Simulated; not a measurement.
## From PBEsol to G0W0: Ta3SBr7 (layers cut from the bulk crystal)

Wanted: the fundamental gap of Ta3SBr7 (layers cut from the bulk crystal) with a many-body correction, and what it costs.

Calculated with an electronic-structure code; PBEsol, then G0W0 on it, plane waves, PAW.

## (1) The structure

The cell holds 11 atoms: 1 S, 7 Br and 3 Ta. Cell: a = 7.126 Å, b = 7.126 Å, c = 34.100 Å, α = 90.0°, β = 90.0°, γ = 120.0°. It derives from Ta3SBr7. Vacuum lies along c.

The start is a generated structure, not a measured one. Spin-orbit coupling is left out unless a step names it. The default PAW set here is soft_2. Its files were made with PBE. The Coulomb interaction is cut off across the vacuum.

## (2) Relaxing the structure

A relaxation at this level of theory: leftover forces would pass straight into the levels.

This step: DFT, PBEsol-D3(BJ), plane waves, PAW.

Contents of input.yaml:

```yaml
crystal:
  lattice:
    - [7.1261236481, 0.0, 0.0]
    - [-3.564268431, 6.1707073176, 0.0]
    - [0.0, 0.0, 34.1]
  atoms:
    - { symbol: S, position: [0.35603019, 0.64396981, 0.4493857578] }
    - { symbol: Br, position: [0.35904228, 0.1461153, 0.4586993138] }
    - { symbol: Br, position: [0.8538847, 0.64095772, 0.4586993138] }
    - { symbol: Br, position: [0.85397351, 0.14602649, 0.4588091655] }
    - { symbol: Ta, position: [0.22231335, 0.77768665, 0.5003578764] }
    - { symbol: Ta, position: [0.62237276, 0.77762779, 0.5004952842] }
    - { symbol: Ta, position: [0.22237221, 0.37762724, 0.5004952842] }
    - { symbol: Br, position: [0.02245517, 0.97754483, 0.5412205292] }
    - { symbol: Br, position: [0.01911203, 0.4764474, 0.55035525] }
    - { symbol: Br, position: [0.5235526, 0.98088797, 0.55035525] }
    - { symbol: Br, position: [0.52350814, 0.47649186, 0.5506142422] }
  periodic: [true, true, false]
kpoints:
  mp_grid: { grid: [3, 3, 1] }
hamiltonian:
  xc: pbesol
  dispersion: d3bj
scf:
  occupations: { method: fermi_dirac, width: 0.02 }
relax:
  f_tol: 0.01
  max_steps: 100
  cell: {}
```

Command:

```console
$ dft run input.yaml --threads 8 --pin off --max-ram 17510MiB --backend cpu --events-out ev --progress --plain --runs-dir out
```

Numbers of over 12 decimals in the logs are rounded to 6 here.

What it wrote:

```text
Engine: dft, aarch64-unknown-linux-gnu
Pseudopotentials: kind: paw
Pseudopotential: S, paw, valence charge 6, recommended cutoff 420 eV (normal), S.paw
Pseudopotential: Br, paw, valence charge 7, recommended cutoff 420 eV (normal), Br.paw
Pseudopotential: Ta, paw, valence charge 13, recommended cutoff 420 eV (normal), Ta.paw
Functional definition: PBEsol
  exchange = pbesol_x
  correlation = pbesol_c
Crystal: 11 atoms, lattice volume = 1499.487 Å³
Basis set: ecut = 420 eV, 29219 PW (Γ), exchange–correlation on 96×96×480 points (8 copies of the dense FFT grid, shifted against one another)
Bands: 58, of which v1, the nominal top of the filled ones, is band 47 counted from 1 (46 counted from 0)
Symmetry: 2 space group operations
Space group: Cm (ITA 8), of the structure as read, at distance tolerance 1.1e-4 Å
k-points: 4 of 9 (time reversal used)
Non-local potential: S, projectors of the file, l = 0: 2, l = 1: 2, l = 2: 2
Non-local potential: Br, projectors of the file, l = 0: 2, l = 1: 2, l = 2: 2
Non-local potential: Ta, projectors of the file, l = 0: 3, l = 1: 2, l = 2: 2, l = 3: 1
PAW form: soft (Blöchl's): semilocal exchange-correlation on the pseudo side does not see the compensation charge
PAW frozen core: S, regenerated for the run's functional, and the local potential with it (the file was generated under x = pbe(κ = 0.804, μ = 0.219515), c = pbe(β = 0.066725))
PAW frozen core: Br, regenerated for the run's functional, and the local potential with it (the file was generated under x = pbe(κ = 0.804, μ = 0.219515), c = pbe(β = 0.066725))
PAW frozen core: Ta, regenerated for the run's functional, and the local potential with it (the file was generated under x = pbe(κ = 0.804, μ = 0.219515), c = pbe(β = 0.066725))
PAW one-centre angular grid: S, 110 points (default); XC on 64 Gauss nodes
PAW one-centre angular grid: Br, 110 points (default); XC on 64 Gauss nodes
PAW one-centre angular grid: Ta, 590 points (default); XC on 64 Gauss nodes
Initial density: superposition of atomic densities (neutral atoms: chi_scale 0, normalization atom), corrected by the library's trained network
Initial wavefunctions: pseudopotential atomic-orbital guess
Functional: x = pbesol(κ = 0.804, μ = 0.123457), c = pbesol(β = 0.046)
SCF iter   1: F=—  HF=-49472.221715 eV  |F-HF|=—  |Δ(HF+E_count)|=         —  Δρ=2.61e-3  dr2=1.52e-1  ethr=1.77e-3  ⟨swp⟩=11.8  Hψ=1333  notcnv=0  defer=5
preconditioner: auto → Resta (q_TF=auto, 1.720 Å⁻¹)  ε∞=1.8  [insulator: Δε(μ)=0.992 eV  Ē_g=8.863 eV  σ=0.020 eV  W_gap=1.00  n_scr=108 (ndim 8)  ℏωp=8.0 eV  f_vac=0.789  D(μ)=0.00/eV (n_scr^D=0)  ε∞_Penn≈1.8  vacuum switching on, ρ_ref=5.7e-3 e/Å³]
SCF iter   2: F=—  HF=-49472.206890 eV  |F-HF|=—  |Δ(HF+E_count)|=   1.48e-2  Δρ=1.38e-3  dr2=5.23e-2  ethr=1.62e-4  ⟨swp⟩=5.0  Hψ=541  notcnv=0  defer=18
SCF iter   3: F=—  HF=-49472.202754 eV  |F-HF|=—  |Δ(HF+E_count)|=   4.14e-3  Δρ=7.01e-4  dr2=1.25e-2  ethr=5.56e-5  ⟨swp⟩=4.5  Hψ=445  notcnv=0  defer=18
SCF iter   4: F=—  HF=-49472.203283 eV  |F-HF|=—  |Δ(HF+E_count)|=   5.29e-4  Δρ=4.00e-4  dr2=4.66e-3  ethr=1.33e-5  ⟨swp⟩=2.8  Hψ=393  notcnv=0  defer=18
SCF iter   5: F=—  HF=-49472.203088 eV  |F-HF|=—  |Δ(HF+E_count)|=   1.96e-4  Δρ=1.32e-4  dr2=1.77e-4  ethr=4.96e-6  ⟨swp⟩=2.8  Hψ=392  notcnv=0  defer=18
SCF iter   6: F=—  HF=-49472.203261 eV  |F-HF|=—  |Δ(HF+E_count)|=   1.73e-4  Δρ=5.49e-5  dr2=8.38e-5  ethr=1.88e-7  ⟨swp⟩=3.2  Hψ=509  notcnv=0  defer=18
SCF iter   7: F=—  HF=-49472.203367 eV  |F-HF|=—  |Δ(HF+E_count)|=   1.06e-4  Δρ=3.58e-5  dr2=6.32e-5  ethr=8.91e-8  ⟨swp⟩=2.8  Hψ=373  notcnv=0  defer=18
SCF iter   8: F=—  HF=-49472.203363 eV  |F-HF|=—  |Δ(HF+E_count)|=   4.07e-6  Δρ=1.19e-5  dr2=5.27e-6  ethr=6.73e-8  ⟨swp⟩=2.0  Hψ=286  notcnv=0  defer=18
SCF iter   9: F=—  HF=-49472.203364 eV  |F-HF|=—  |Δ(HF+E_count)|=   1.02e-6  Δρ=3.13e-6  dr2=1.79e-7  ethr=5.60e-9  ⟨swp⟩=2.8  Hψ=367  notcnv=0  defer=18
SCF iter  10: F=-49472.203364 eV  HF=-49472.203364 eV  |F-HF|=4.75e-8  |Δ(HF+E_count)|=   3.18e-7  Δρ=1.01e-6  dr2=2.49e-8  ethr=1.06e-10  ⟨swp⟩=7.0  Hψ=1138  notcnv=0
SCF 1 converged in 10 iterations: F = -49472.203364 eV  dr2 = 2.49e-8
  greatest PAW one-centre occupation: 1.000 electrons in one spin orbital (limit 2), on the Ta atom at site 6 (counted from 0), in its partial waves of l = 0
relax step   1: F+E_penalty+E_count = -49472.20336418 eV  Δ(F+E_penalty+E_count) = +0.000e0 eV  max|allowed force component| = 3.459e-1 eV/Å  Δτ_max = 0.0000 Å  P = -2.216 N/m  Ω = 1499.487 Å³  fix = [c, alpha, beta]  reactions: c -0.000 N/m; alpha +0.000, beta -0.000 N/m/rad  (10 SCF iters, dr2 threshold 1.00e-7 eV, accepted)
[...]
relax step   2: F+E_penalty+E_count = -49472.24687276 eV  Δ(F+E_penalty+E_count) = -4.351e-2 eV  max|allowed force component| = 3.888e-1 eV/Å  Δτ_max = 0.1141 Å  P = +0.614 N/m  Ω = 1426.438 Å³  energy of the carried Pulay correction = +2.127e-3 eV  fix = [c, alpha, beta]  reactions: c +0.000 N/m; alpha -0.000, beta +0.000 N/m/rad  (9 SCF iters, dr2 threshold 1.10e-6 eV, accepted)
[...]
relax step   3: F+E_penalty+E_count = -49472.36018077 eV  Δ(F+E_penalty+E_count) = -1.133e-1 eV  max|allowed force component| = 5.702e-2 eV/Å  Δτ_max = 0.0944 Å  P = -0.240 N/m  Ω = 1444.419 Å³  energy of the carried Pulay correction = +1.594e-3 eV  fix = [c, alpha, beta]  reactions: c -0.000 N/m; alpha +0.000, beta -0.000 N/m/rad  (8 SCF iters, dr2 threshold 1.10e-6 eV, accepted)
[...]
relax step   4: F+E_penalty+E_count = -49472.36339583 eV  Δ(F+E_penalty+E_count) = -3.215e-3 eV  max|allowed force component| = 2.078e-1 eV/Å  Δτ_max = 0.0149 Å  P = -0.098 N/m  Ω = 1433.383 Å³  energy of the carried Pulay correction = +1.920e-3 eV  fix = [c, alpha, beta]  reactions: c -0.000 N/m; alpha +0.000, beta -0.000 N/m/rad  (7 SCF iters, dr2 threshold 2.03e-7 eV, accepted)
[...]
relax step   5: F+E_penalty+E_count = -49472.36533920 eV  Δ(F+E_penalty+E_count) = -1.943e-3 eV  max|allowed force component| = 3.041e-2 eV/Å  Δτ_max = 0.0066 Å  P = +0.026 N/m  Ω = 1433.115 Å³  energy of the carried Pulay correction = +1.928e-3 eV  fix = [c, alpha, beta]  reactions: c +0.000 N/m; alpha -0.000, beta +0.000 N/m/rad  (7 SCF iters, dr2 threshold 1.10e-6 eV, accepted)
[...]
relax step   6: F+E_penalty+E_count = -49472.36537241 eV  Δ(F+E_penalty+E_count) = -3.321e-5 eV  max|allowed force component| = 7.402e-4 eV/Å  Δτ_max = 0.0010 Å  P = -0.001 N/m  Ω = 1433.740 Å³  energy of the carried Pulay correction = +1.910e-3 eV  fix = [c, alpha, beta]  reactions: c -0.000 N/m; alpha +0.000, beta -0.000 N/m/rad  (5 SCF iters, dr2 threshold 5.78e-8 eV, accepted)
[...]
relax step   7: F+E_penalty+E_count = -49472.36350313 eV  Δ(F+E_penalty+E_count) = +1.869e-3 eV  max|allowed force component| = 6.106e-4 eV/Å  Δτ_max = 0.0000 Å  P = -0.002 N/m  Ω = 1433.740 Å³  fix = [c, alpha, beta]  reactions: c -0.000 N/m; alpha +0.000, beta -0.000 N/m/rad  stress off target by 2.17e-3 N/m on what of the cell is left free  SCF on the basis re-selected at this cell (its energy is not comparable with the rows above)  (8 SCF iters)
basis re-selected at this cell: Δ(F+E_penalty+E_count) = +1.869e-3 eV, ΔP = -0.001 N/m vs the last step (what re-selecting the basis moved, of the pressure what is left beyond the Pulay correction that the steps carried, after the strain that the cell walked since its last selection, with what the two solves' SCF thresholds leave and, on support functions, any second-order correction that the steps lacked; it is no m [...]
SCF converged after 8 iterations
Free energy (F): -49472.363503 eV
Harris-Foulkes:  -49472.363503 eV  (|F-HF|=4.37e-11)
Internal energy: -49472.363503 eV  (E = F + TS)
E sigma→0 (E₀):  -49472.363503 eV
Fermi energy:    -4.628944 eV
--- Per-component energies (eV) ---
  E_band       = -1937.170839
  E_kinetic    = 2146.513404
  E_local      = -138025.174809  (includes V_loc(G=0)·N_el)
  E_nonlocal   = 576.159973
  E_hartree    = 67613.356791
  E_xc         = -2579.162086
  E_vxc        = -1427.574873  (∫ρ·V_xc dr)
  E_paw        = -40823.181049  (= ΣΔE_a)
  E_vpaw       = -433.808619  (= ΣTr[D̂ρ^β])
  E_aug_tail   = 0.000432  (compensation charges beyond the density's cutoff)
  E_ewald      = 61619.999672
  E_disp       = -2.224613  (pairwise vdW)
  E_core_change = 1.348781  (= ΣΔE_core)
  E_smearing   = -0.000000  (= −TS)
  E_closure    = 0.000000  (closes the sum)
  Σ components = -49472.363503   (vs F -49472.363503, Δ=0.00e0)
--- Forces (eV/Å), atoms counted from 1 ---
  atom   1  S      0.00003994    -0.00002305    -0.00043948
  atom   2  Br    -0.00043877    -0.00015763     0.00011397
  atom   3  Br    -0.00008297     0.00045878     0.00011397
  atom   4  Br     0.00028047    -0.00016189     0.00022386
  atom   5  Ta    -0.00007274     0.00004198     0.00047301
  atom   6  Ta     0.00019844     0.00003980     0.00053406
  atom   7  Ta     0.00006480    -0.00019174     0.00053406
  atom   8  Br    -0.00008403     0.00004850     0.00006299
  atom   9  Br     0.00041413     0.00017652    -0.00050292
  atom  10  Br     0.00005428    -0.00044690    -0.00050292
  atom  11  Br    -0.00037366     0.00021568    -0.00061055
  max |Σ_I F_I| component: 9.43e-8 eV/Å
--- 2D stress c σ (N/m, compression-positive) ---
       -0.002144      -0.000016       0.000000
       -0.000016      -0.002162      -0.000000
        0.000000      -0.000000      -0.000000
  P = ½ c Tr σ = -0.0022 N/m
--- Relaxed structure (6 steps of the walk, 6 accepted, 1 SCFs on fresh bases) ---
  F+E_penalty+E_count = -49472.36350313 eV   max|allowed force component| = 6.106e-4 eV/Å   (the final SCF, on the basis selected at the relaxed cell)
  cell:  # Å, volume = 1433.7404 Å³
    - [6.967756, 0.000675808, 0]
    - [-3.484473, 6.033911, 0]
    - [0, 0, 34.1]
  atoms:
    - { symbol: S, position: [0.355631, 0.644369, 0.449336] }
    - { symbol: Br, position: [0.362191, 0.147646, 0.459048] }
    - { symbol: Br, position: [0.852354, 0.637809, 0.459048] }
    - { symbol: Br, position: [0.852361, 0.147639, 0.459045] }
    - { symbol: Ta, position: [0.219858, 0.780142, 0.500308] }
    - { symbol: Ta, position: [0.627176, 0.780141, 0.500308] }
    - { symbol: Ta, position: [0.219859, 0.372824, 0.500308] }
    - { symbol: Br, position: [0.022299, 0.977701, 0.540896] }
    - { symbol: Br, position: [0.015608, 0.474358, 0.550397] }
    - { symbol: Br, position: [0.525642, 0.984392, 0.550397] }
    - { symbol: Br, position: [0.525639, 0.474361, 0.550398] }
```

The job ended after 28 s (8 threads of Arm Neoverse V2, shared host; peak memory 2 GiB).

The steps of the relaxation:

| step | energy less that of the first step (eV) | largest force component (eV/Å) | volume (Å³) |
| --- | --- | --- | --- |
| 1 | 0.0000 | 0.3459 | 1499.49 |
| 2 | -0.0435 | 0.3888 | 1426.44 |
| 3 | -0.1568 | 0.0570 | 1444.42 |
| 4 | -0.1600 | 0.2078 | 1433.38 |
| 5 | -0.1620 | 0.0304 | 1433.12 |
| 6 | -0.1620 | 0.0007 | 1433.74 |
| 7* | -0.1601 | 0.0006 | 1433.74 |

Relaxation steps marked * repeat the geometry before them on a plane-wave basis chosen anew for their cell, so energy and pressure can jump there.

The run keeps the 2 symmetry operations that it works with, so distortions that break them were not tested.

| cell as run | before | after | change |
| --- | --- | --- | --- |
| a (Å) | 7.126 | 6.968 | -2.2 % |
| b (Å) | 7.126 | 6.968 | -2.2 % |
| γ (°) | 120.01 | 120.00 | -0.0 % |

The atoms that moved most (Å, along periodic axes as changes of fractional coordinates times the final cell, across vacuum about the mean position):

| atom | dx | dy | dz | length |
| --- | --- | --- | --- | --- |
| Ta6 | 0.025 | 0.015 | -0.006 | 0.030 |
| Ta7 | -0.001 | -0.029 | -0.006 | 0.030 |
| Ta5 | -0.026 | 0.015 | -0.002 | 0.030 |
| Br11 | 0.022 | -0.013 | -0.007 | 0.027 |
| Br2 | 0.017 | 0.009 | 0.012 | 0.022 |
| Br3 | 0.000 | -0.019 | 0.012 | 0.022 |
| Br10 | 0.002 | 0.021 | 0.001 | 0.021 |
| Br9 | -0.017 | -0.013 | 0.001 | 0.021 |

[end of part 1 of 3]

[Paths, hosts, dates, memory and timing lines, banners, echoed tables and standing remarks are left out of the program output.]

[Logs are printed without paths, hosts, clocks, repeated set-up lines and the standing remarks that a program may print on its own settings, such as how far it seeks lower states.]

[Runs of the session that timed out or met a known fault of the program may be left out.]

[Cells called generated may have been cut or substituted from an entry of the Crystallography Open Database or the Materials Project.]

[Hosts, paths, dates, database ids (printed as entryN), source tags and the programs' standing remarks are cut or masked in the printed files.]
